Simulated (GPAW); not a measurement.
Records of electronic-structure calculations.

## Dielectric function and optical constants of AgCl (Chlorargyrite)

The structure is cubic, space group Fm-3m (No. 225). Conventional cell: a = 5.470 Å, b = 5.470 Å, c = 5.470 Å, α = 90.00°, β = 90.00°, γ = 90.00°. Nearest to Ag lie 6 Cl at 2.73 Å. Cl has 6 Ag at 2.73 Å nearest. Farther neighbours and most contacts between anions are not listed.

```yaml
method: DFT, PBE, plane-wave PAW (GPAW data sets), scalar-relativistic, RPA, optical limit (and 2 further levels or steps)
program: GPAW 26.7.0
settings_of_one_run: response mesh 12×12×12, line width 0.1 eV, local field cutoff 50 eV, cutoff 500 eV, RPA kernel
cost: 3 runs, 55 s in all on 1 thread of Arm Neoverse V2, shared host (the runs of this entry)
notes: The database entry behind the starting cell differs from later determinations by our own check (an axis about 1.4 % short against later determinations). In this version of GPAW the matrix elements of the optical limit are incomplete, which can lower ε − 1 by up to a tenth where first-row anions or d states rule, and shift it by more in d metals. Excitons and phonon-assisted transitions are missing; PBE gaps are as a rule too small, which pulls the onset down and ε∞ up. Distinct maxima of Im ε, read by a parabola through the highest points, lie at 4.67 eV (7.6), 5.20 eV (7.0), 6.04 eV (4.6) and 8.78 eV (4.7).
electronic_dielectric_constant_eps_infinity_mean_over_x_y_and_z_by_symmetry_where_fewer_were_run_rpa: 4.91
main_peak_of_im_epsilon_first_axis: 4.67 eV
```

At this level (PBE, RPA) AgCl has ε∞ = 4.91 and n = 2.23 at 1550 nm, and Im ε peaks at 4.7 eV. On the mesh the gap is 0.88 eV and the least direct gap 3.19 eV, so on this mesh the band edges lie at different points.

[Machine, clock and banner lines and Python warnings are left out of the logs.]

[Logs are printed without paths, hosts, clocks, repeated set-up lines and the standing remarks that a program may print on its own settings, such as how far it seeks lower states.]

[Hosts, paths, dates, database ids (printed as entryN), source tags and the programs' standing remarks are cut or masked in the printed files.]
